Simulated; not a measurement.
# Band gap of ZrBrN (layers cut from the bulk crystal) from density functionals to GW

Wanted: a ladder of band gaps for ZrBrN (layers cut from the bulk crystal), cheapest first.

Main program and level: unnamed code; density functionals, hybrids and G0W0, plane waves, PAW.

### Step 1. Starting point

The cell holds 12 atoms: 4 Br, 4 Zr and 4 N. Its edges and angles: a = 3.635 Å, b = 3.635 Å, c = 55.800 Å, α = 90.0°, β = 90.0°, γ = 120.0°. It derives from ZrBrN. Regions: layer 1, 6 atoms (2 Br, 2 Zr and 2 N); layer 2, 6 atoms (2 Br, 2 Zr and 2 N). Vacuum lies along c.

The structure was relaxed with PBE-D3(BJ). At the settings of the band run the largest force is still 0.12 eV/Å. The runs that relaxed it are not among those shown. The default PAW set here is soft_2. Its files were made with PBE. The Coulomb interaction is cut off across the vacuum.

### Step 2. PBE on the 6×6×1 mesh

The cheap functional maps the bands first; the places of the edges decide which points the dearer methods must see.

This step: DFT, PBE, plane waves, PAW.

input.yaml reads:

```yaml
crystal:
  lattice:
    - [3.6347174563, 1.0e-10, 0.0]
    - [-1.8173587282, 3.1477576527, 0.0]
    - [0.0, 0.0, 55.8]
  atoms:
    - { symbol: Br, position: [0.6076301933, 0.3923698067, 0.3537581627] }
    - { symbol: Zr, position: [0.9409635267, 0.0590364733, 0.3893191764] }
    - { symbol: "N", position: [0.27429686, 0.72570314, 0.3970619438] }
    - { symbol: "N", position: [0.9409635267, 0.0590364733, 0.4281255947] }
    - { symbol: Zr, position: [0.27429686, 0.72570314, 0.4358653551] }
    - { symbol: Br, position: [0.6076301933, 0.3923698067, 0.471304334] }
    - { symbol: Br, position: [0.9409635267, 0.0590364733, 0.528695666] }
    - { symbol: Zr, position: [0.27429686, 0.72570314, 0.5641346449] }
    - { symbol: "N", position: [0.6076301933, 0.3923698067, 0.5718744053] }
    - { symbol: "N", position: [0.27429686, 0.72570314, 0.6029380562] }
    - { symbol: Zr, position: [0.6076301933, 0.3923698067, 0.6106808236] }
    - { symbol: Br, position: [0.9409635267, 0.0590364733, 0.6462418373] }
  periodic: [true, true, false]
kpoints:
  mp_grid: { grid: [6, 6, 1] }
  band_path:
    path:
      - [0, 0, 0]
      - [0.5, 0, 0]
      - [0.3333333333333, 0.3333333333333, 0]
      - [0, 0, 0]
    npoints: 10
hamiltonian:
  xc: pbe
scf:
  occupations: { method: fermi_dirac, width: 0.02 }
  n_extra_bands: 8
output:
  eigenvalues: true
  forces: true
  stress: true
  write_density: true
  write_potential: true
  elf: true
  volumetric_format: npy
```

On the command line:

```bash
> dft run input.yaml --threads 4 --pin off --max-ram 17510MiB --backend cpu --events-out ev --progress --plain --runs-dir out
```

Numbers of over 12 decimals in the logs are rounded to 6 here.

Log:

```text
scf.n_extra_bands = 8 over 48 filled bands (N_el = 96.0): the run solves 56 bands
Engine: dft, aarch64-unknown-linux-gnu
Pseudopotentials: kind: paw
Pseudopotential: Br, paw, valence charge 7, recommended cutoff 420 eV (normal), Br.paw
Pseudopotential: Zr, paw, valence charge 12, recommended cutoff 420 eV (normal), Zr.paw
Pseudopotential: N, paw, valence charge 5, recommended cutoff 420 eV (normal), N.paw
Functional definition: PBE
  parameter kappa = 0.804
  parameter beta = 0.066725
  exchange = pbe_x(kappa = kappa, mu = beta*pi^2/3)
  correlation = pbe_c(beta = beta)
Crystal: 12 atoms, lattice volume = 638.420 Å³
Basis set: ecut = 420 eV, 12295 PW (Γ), exchange–correlation on 50×50×750 points (8 copies of the dense FFT grid, shifted against one another)
Bands: 56, of which v1, the nominal top of the filled ones, is band 48 counted from 1 (47 counted from 0)
Symmetry: 12 space group operations
Space group: P-3m1 (ITA 164), of the structure as read, at distance tolerance 8.6e-5 Å
k-points: 7 of 36
Non-local potential: Br, projectors of the file, l = 0: 2, l = 1: 2, l = 2: 2
Non-local potential: Zr, projectors of the file, l = 0: 3, l = 1: 2, l = 2: 2, l = 3: 2
Non-local potential: N, projectors of the file, l = 0: 2, l = 1: 2, l = 2: 1
PAW form: soft (Blöchl's): semilocal exchange-correlation on the pseudo side does not see the compensation charge
PAW one-centre angular grid: Br, 110 points (default); XC on 64 Gauss nodes
PAW one-centre angular grid: Zr, 590 points (default); XC on 64 Gauss nodes
PAW one-centre angular grid: N, 110 points (default); XC on 64 Gauss nodes
Initial density: superposition of atomic densities (neutral atoms: chi_scale 0, normalization atom), corrected by the library's trained network
Initial wavefunctions: pseudopotential atomic-orbital guess
Functional: x = pbe(κ = 0.804, μ = 0.219515), c = pbe(β = 0.066725)
SCF iter   1: F=—  HF=-29423.834468 eV  |F-HF|=—  |Δ(HF+E_count)|=         —  Δρ=1.86e-3  dr2=4.06e-2  ethr=1.77e-3  ⟨swp⟩=13.1  Hψ=2568  notcnv=0
preconditioner: auto → Resta (q_TF=auto, 1.990 Å⁻¹)  ε∞=2.8  [insulator: Δε(μ)=1.537 eV  Ē_g=8.694 eV  σ=0.020 eV  W_gap=1.00  n_scr=34 (ndim 8)  ℏωp=11.8 eV  f_vac=0.645  D(μ)=0.00/eV (n_scr^D=0)  ε∞_Penn≈2.8  vacuum switching on, ρ_ref=5.5e-3 e/Å³]
SCF iter   2: F=—  HF=-29423.838336 eV  |F-HF|=—  |Δ(HF+E_count)|=   3.87e-3  Δρ=1.12e-3  dr2=1.22e-2  ethr=4.23e-5  ⟨swp⟩=4.6  Hψ=975  notcnv=0  defer=26
SCF iter   3: F=—  HF=-29423.838554 eV  |F-HF|=—  |Δ(HF+E_count)|=   2.18e-4  Δρ=6.17e-4  dr2=1.32e-3  ethr=1.27e-5  ⟨swp⟩=2.9  Hψ=679  notcnv=0  defer=26
SCF iter   4: F=—  HF=-29423.840637 eV  |F-HF|=—  |Δ(HF+E_count)|=   2.08e-3  Δρ=2.24e-4  dr2=3.56e-4  ethr=1.38e-6  ⟨swp⟩=3.1  Hψ=880  notcnv=0  defer=26
SCF iter   5: F=—  HF=-29423.840813 eV  |F-HF|=—  |Δ(HF+E_count)|=   1.76e-4  Δρ=5.98e-5  dr2=2.61e-5  ethr=3.70e-7  ⟨swp⟩=2.9  Hψ=718  notcnv=0  defer=26
SCF iter   6: F=—  HF=-29423.840740 eV  |F-HF|=—  |Δ(HF+E_count)|=   7.34e-5  Δρ=2.33e-5  dr2=4.92e-6  ethr=2.72e-8  ⟨swp⟩=3.4  Hψ=927  notcnv=0  defer=26
SCF iter   7: F=—  HF=-29423.840742 eV  |F-HF|=—  |Δ(HF+E_count)|=   2.48e-6  Δρ=9.41e-6  dr2=7.81e-7  ethr=5.13e-9  ⟨swp⟩=2.7  Hψ=714  notcnv=0  defer=26
SCF iter   8: F=—  HF=-29423.840743 eV  |F-HF|=—  |Δ(HF+E_count)|=   6.58e-7  Δρ=5.14e-6  dr2=2.27e-7  ethr=8.13e-10  ⟨swp⟩=3.1  Hψ=794  notcnv=0  defer=26
SCF iter   9: F=-29423.840743 eV  HF=-29423.840743 eV  |F-HF|=3.79e-9  |Δ(HF+E_count)|=   1.92e-7  Δρ=1.50e-6  dr2=1.92e-8  ethr=1.04e-10  ⟨swp⟩=27.3  Hψ=4743  notcnv=0
SCF 1 converged in 9 iterations: F = -29423.840743 eV  dr2 = 1.92e-8
[...]
NSCF: frozen V_eff on 31 k-points
SCF converged after 9 iterations
Free energy (F): -29423.840743 eV
Harris-Foulkes:  -29423.840743 eV  (|F-HF|=3.79e-9)
Internal energy: -29423.840743 eV  (E = F + TS)
E sigma→0 (E₀):  -29423.840743 eV
Fermi energy:    -5.406923 eV
--- Per-component energies (eV) ---
  E_band       = -1954.278749
  E_kinetic    = 2399.056448
  E_local      = -577763.576882  (includes V_loc(G=0)·N_el)
  E_nonlocal   = 773.869852
  E_hartree    = 287284.682198
  E_xc         = -1952.956243
  E_vxc        = -1493.993227  (∫ρ·V_xc dr)
  E_paw        = -21307.864745  (= ΣΔE_a)
  E_vpaw       = -438.997956  (= ΣTr[D̂ρ^β])
  E_aug_tail   = 0.000496  (compensation charges beyond the density's cutoff)
  E_ewald      = 281142.948133
  E_smearing   = -0.000000  (= −TS)
  E_closure    = -0.000000  (closes the sum)
  Σ components = -29423.840743   (vs F -29423.840743, Δ=0.00e0)
--- Forces (eV/Å), atoms counted from 1 ---
  atom   1  Br    -0.00000000    -0.00000000    -0.12202350
  atom   2  Zr    -0.00000000    -0.00000000    -0.08999044
  atom   3  N      0.00000000     0.00000000    -0.02041002
  atom   4  N     -0.00000000    -0.00000000     0.01195001
  atom   5  Zr     0.00000000     0.00000000     0.03414146
  atom   6  Br     0.00000000     0.00000000     0.03092083
  atom   7  Br     0.00000000    -0.00000000    -0.03092083
  atom   8  Zr    -0.00000000    -0.00000000    -0.03414146
  atom   9  N      0.00000000     0.00000000    -0.01195001
  atom  10  N     -0.00000000    -0.00000000     0.02041002
  atom  11  Zr     0.00000000     0.00000000     0.08999044
  atom  12  Br     0.00000000     0.00000000     0.12202350
  max |Σ_I F_I| component: 1.06e-16 eV/Å
--- 2D stress c σ (N/m, compression-positive) ---
        5.143773       0.000000       0.000000
        0.000000       5.143773       0.000000
        0.000000       0.000000       0.000000
  P = ½ c Tr σ = 5.1438 N/m
--- Band table (eV; the first three rows and the last of 7) ---
  k-point 0: bands = [... 44 lower, -6.7748, -6.7748, -6.3876, -6.1727, -3.5839, -3.5839, -3.5821, -3.5821, ... 4 higher]
  k-point 1: bands = [... 44 lower, -7.0350, -6.9795, -6.4427, -6.4039, -3.3983, -3.3888, -3.3078, -3.2580, ... 4 higher]
  k-point 2: bands = [... 44 lower, -7.3938, -7.3361, -6.9638, -6.8934, -3.1206, -3.0961, -2.8518, -2.7597, ... 4 higher]
  k-point 6: bands = [... 44 lower, -7.7348, -7.7348, -6.6590, -6.6590, -4.6134, -4.6134, -3.5066, -3.5066, ... 4 higher]
```

Wall time 16 s (4 threads of Arm Neoverse V1, shared host); peak memory 1.5 GiB.

The column dr2 measures how far the density is from self-consistency, as an energy; F and HF (Harris–Foulkes) agree once it is small.

This step gave:

```yaml
filled_bands: 48
gap: 1.559 eV
valence_top_at: Γ
conduction_bottom_at: K
least_direct_gap: 2.046 eV
cell_height: 55.80 Å
thickness_between_outer_atoms: 16.32 Å
ionisation_potential_top_face: 6.173 eV
electron_affinity_top_face: 4.613 eV
```

The gap is indirect, with the least direct gap 0.49 eV higher.

### Step 3. PBE+SOC on the 6×6×1 mesh

Spin-orbit coupling can split or shift the edges; a non-collinear run measures by how much.

This step: DFT, PBE with spin-orbit coupling, plane waves, PAW.

input.yaml: that of step 2 with these lines changed.

```diff
@@ -22,8 +22,4 @@
   band_path:
-    path:
-      - [0, 0, 0]
-      - [0.5, 0, 0]
-      - [0.3333333333333, 0.3333333333333, 0]
-      - [0, 0, 0]
-    npoints: 10
+    path: [[0.0, 0.0, 0.0], [0.5, 0.0, 0.0], [0.3333333333, 0.3333333333, 0.0]]
+    npoints: 1
 hamiltonian:
@@ -31,4 +27,7 @@
 scf:
-  occupations: { method: fermi_dirac, width: 0.02 }
-  n_extra_bands: 8
+  occupations: { method: fixed }
+  n_extra_bands: 16
+magnetization:
+  noncollinear: true
+  spin_orbit: true
 output:
@@ -37,5 +36 @@
   stress: true
-  write_density: true
-  write_potential: true
-  elf: true
-  volumetric_format: npy
```

Log:

```text
[...]
non-collinear run that drives no moment, with spin-orbit: no starting moment large enough to seed its density (crystal.atoms[].spin), no starting occupations that ask for one, no magnetisation constraint and no magnetic field, so the semilocal B_xc is pinned to zero
Crystal: 12 atoms, lattice volume = 638.420 Å³
Basis set: ecut = 420 eV, 12295 PW (Γ), exchange–correlation on 50×50×750 points (8 copies of the dense FFT grid, shifted against one another)
Bands: 112, of which v1, the nominal top of the filled ones, is band 96 counted from 1 (95 counted from 0)
Symmetry: 12 space group operations + 12 with time reversal
[...]
k-points: 7 of 36
Projection manifold: j_resolved (fully-relativistic pseudo-atomic orbitals)
[...]
atom   8  Zr    -0.00000000    -0.00000000    -0.02994052
  atom   9  N      0.00000000     0.00000000    -0.01276686
  atom  10  N     -0.00000000    -0.00000000     0.02139218
  atom  11  Zr     0.00000000     0.00000000     0.08560601
  atom  12  Br     0.00000000     0.00000000     0.12521489
  max |Σ_I F_I| component: 2.78e-17 eV/Å
--- 2D stress c σ (N/m, compression-positive) ---
        5.143953       0.000000       0.000000
        0.000000       5.143953       0.000000
        0.000000       0.000000       0.000000
  P = ½ c Tr σ = 5.1440 N/m
--- Band table (eV; the first three rows and the last of 7) ---
  k-point 0: bands = [... 92 lower, -6.3674, -6.3674, -6.1498, -6.1498, -3.5900, -3.5900, -3.5882, -3.5882, ... 12 higher]
  k-point 1: bands = [... 92 lower, -6.4203, -6.4203, -6.3813, -6.3813, -3.3929, -3.3929, -3.3833, -3.3833, ... 12 higher]
  k-point 2: bands = [... 92 lower, -6.9382, -6.9382, -6.8725, -6.8725, -3.1166, -3.1166, -3.0923, -3.0923, ... 12 higher]
  k-point 6: bands = [... 92 lower, -6.6530, -6.6530, -6.6528, -6.6528, -4.6089, -4.6089, -4.6084, -4.6084, ... 12 higher]
[key lines of the parts left out:]
SCF converged after 12 iterations
Magnetization: |M| = 0.0000 μB,  M = (+0.0000, +0.0000, +0.0000) μB
Free energy (F): -29428.695125 eV
Fermi energy:    -6.149818 eV
```

Wall time 90 s (4 threads); peak memory 4.3 GiB.

This step gave:

| Item | Value |
| --- | --- |
| gap | 1.541 eV |
| valence top at | Γ |
| conduction bottom at | K |
| least direct gap | 2.044 eV |
| cell height | 55.80 Å |
| thickness between outer atoms | 16.32 Å |
| ionisation potential (top face) | 6.150 eV |
| electron affinity (top face) | 4.609 eV |

The gap stands −0.02 eV against PBE.

### Step 4. HSE06 on the 6×6×1 mesh

The screened hybrid is the usual rung above semilocal functionals: a quarter of exact exchange, cut off beyond a few ångström.

This step: DFT, HSE06, plane waves, PAW.

input.yaml: that of step 3 with these lines changed.

```diff
@@ -25,12 +25,7 @@
 hamiltonian:
-  xc: pbe
+  xc: hse06
 scf:
   occupations: { method: fixed }
-  n_extra_bands: 16
-magnetization:
-  noncollinear: true
-  spin_orbit: true
+  n_extra_bands: 8
 output:
   eigenvalues: true
-  forces: true
-  stress: true
```

Log:

```text
[...]
davidson cushion auto → on  (no smearing: the cushion is to keep the highest requested band from converging to the state above it; pin scf.eigensolver.cushion to override)
Crystal: 12 atoms, lattice volume = 638.420 Å³
Basis set: ecut = 420 eV, 12295 PW (Γ)
Bands: 56, of which v1, the nominal top of the filled ones, is band 48 counted from 1 (47 counted from 0)
[... 1 set-up line as in the run before ...]
[...]
k-points: 7 of 36
[...]
k-point 0: bands = [... 44 lower, -7.5851, -7.5851, -7.1169, -6.8916, -3.1856, -3.1856, -3.1838, -3.1838, ... 4 higher]
  k-point 1: bands = [... 44 lower, -7.8584, -7.7992, -7.1901, -7.1455, -3.0087, -2.9992, -2.9459, -2.8957, ... 4 higher]
  k-point 2: bands = [... 44 lower, -8.2482, -8.1851, -7.7719, -7.7036, -2.7162, -2.6904, -2.4742, -2.3757, ... 4 higher]
  k-point 6: bands = [... 44 lower, -8.6430, -8.6430, -7.4960, -7.4960, -4.4267, -4.4267, -3.1673, -3.1673, ... 4 higher]
  the weakly bound empty levels are not read free of the cell's end (exact_exchange)
[key lines of the parts left out:]
Free energy (F): -29441.160362 eV
Fermi energy:    -6.891569 eV
```

It took 6.2 min on 4 threads; peak memory 13 GiB.

Numbers from this step:

```
gap                             : 2.465 eV
valence top at                  : Γ
conduction bottom at            : K
least direct gap                : 3.069 eV
ionisation potential (top face) : 6.891 eV
electron affinity (top face)    : 4.427 eV
```

The gap stands +0.91 eV against PBE.

### Step 5. G0W0@PBE, 6×6×1 mesh, 437 empty bands, screening to 45 eV

G0W0 replaces the xc potential by the self-energy, built once from these orbitals. Only a window of levels is corrected, while the sums run over the empty bands that the input names.

This step: G0W0 on PBE, plane waves, PAW.

input.yaml: that of step 4 with these lines changed.

```diff
@@ -21,11 +21,12 @@
   mp_grid: { grid: [6, 6, 1] }
-  band_path:
-    path: [[0.0, 0.0, 0.0], [0.5, 0.0, 0.0], [0.3333333333, 0.3333333333, 0.0]]
-    npoints: 1
 hamiltonian:
-  xc: hse06
+  xc: pbe
 scf:
   occupations: { method: fixed }
-  n_extra_bands: 8
-output:
-  eigenvalues: true
+  convergence: { dr2_threshold: 1.0e-10 }
+gw:
+  n_empty_bands: 437
+  ecut_chi: 45.0
+  qp_bands: [v4, c4]
+  qp_kpoints: band_edges
+  screening: { model: contour_deformation }
```

Log:

```text
[...]
Crystal: 12 atoms, lattice volume = 638.420 Å³
Basis set: ecut = 420 eV, 12295 PW (Γ)
Bands: 60, of which v1, the nominal top of the filled ones, is band 48 counted from 1 (47 counted from 0)
[... 1 set-up line as in the run before ...]
[...]
k-points: 7 of 36
[...]
0    52     -3.5819   -10.5535    -4.7759   -16.5296  0.7792    -2.3553    -2.3817  root
[...]
6    49     -4.6132   -11.3109    -3.6645   -16.0492  0.7906    -3.5237    -3.5395  root
     6    50     -4.6132   -11.3109    -3.6645   -16.0492  0.7906    -3.5237    -3.5395  root
     6    51     -3.5064   -10.4854    -4.5277   -16.1379  0.7832    -2.3591    -2.3817  root
     6    52     -3.5064   -10.4854    -4.5277   -16.1379  0.7832    -2.3591    -2.3817  root
[key lines of the parts left out:]
SCF converged after 12 iterations
Free energy (F): -29423.841455 eV
Fermi energy:    -6.172582 eV
```

Wall time 7.3 min (4 threads); peak memory 4.6 GiB.

This step gave:

- bands summed: 485
- plane waves in the screening matrix: 355
- G0W0 gap on the mesh: 2.592 eV
- k of the valence top: 0, 0, 0
- k of the conduction bottom: 0.3333, 0.3333, 0
- starting gap on the mesh: 1.559 eV
- least direct G0W0 gap on the computed points: 2.954 eV

The gap on the mesh goes from 1.56 eV to 2.59 eV, a correction of +1.03 eV. Between the two edge states, bare exchange in place of the xc potential would open the gap by 7.47 eV, and correlation takes back 6.44 eV.

### Step 6. The ladder

Times are wall times on 4 threads of Arm Neoverse V1, shared host, good to a factor of about two. G0W0 rows are gaps on the mesh, lowered by the amount that the mesh misses the start's edges, a rough step that assumes the same correction there, and left as they are where G0W0 moved an edge. Each GW time includes its own self-consistent start, and the row with a band path holds that path's cost.

| level | mesh | empty bands, cutoff | gap (eV) | least direct gap (eV) | time |
| --- | --- | --- | --- | --- | --- |
| PBE | 6×6×1 | - | 1.56 | 2.05 | 16 s |
| PBE+SOC | 6×6×1 | - | 1.54 | 2.04 | 90 s |
| HSE06 | 6×6×1 | - | 2.46 | 3.07 | 6.2 min |
| G0W0@PBE | 6×6×1 | 437, 45 eV | 2.59 | - | 7.3 min |

### Step 7. What came out

| Quantity | Value |
| --- | --- |
| PBE | 1.56 eV |
| PBE+SOC | 1.54 eV |
| HSE06 | 2.46 eV |
| G0W0@PBE | 2.59 eV (485 bands) |
| how G0W0 is read | gap on the mesh, lowered by the amount that the mesh misses the start's edges, a rough step that assumes the same correction there |
| known limits | not at the basis limit; coarse mesh for a sheet; no spin-orbit coupling |

The lowest rung within 0.25 eV of G0W0@PBE is HSE06 (2.46 eV). Of the functionals, HSE06 lies nearest G0W0@PBE (−0.13 eV). Spin-orbit coupling changes the PBE gap by −0.02 eV; only rows marked SOC hold it. Bands and cutoff are finite, so the gap is not at the basis limit. The miss can reach some tenths of an eV and take either sign; the mesh is an error of its own. The mesh in the plane is coarse for a sheet; gap and any exciton binding can still move on denser ones.

[Paths, hosts, dates, memory and timing lines, banners, echoed tables and standing remarks are left out of the program output.]

[Logs are printed without paths, hosts, clocks, repeated set-up lines and the standing remarks that a program may print on its own settings, such as how far it seeks lower states.]

[Runs of the session that timed out or met a known fault of the program may be left out.]

[Cells called generated may have been cut or substituted from an entry of the Crystallography Open Database or the Materials Project.]

[Hosts, paths, dates, database ids (printed as entryN), source tags and the programs' standing remarks are cut or masked in the printed files.]
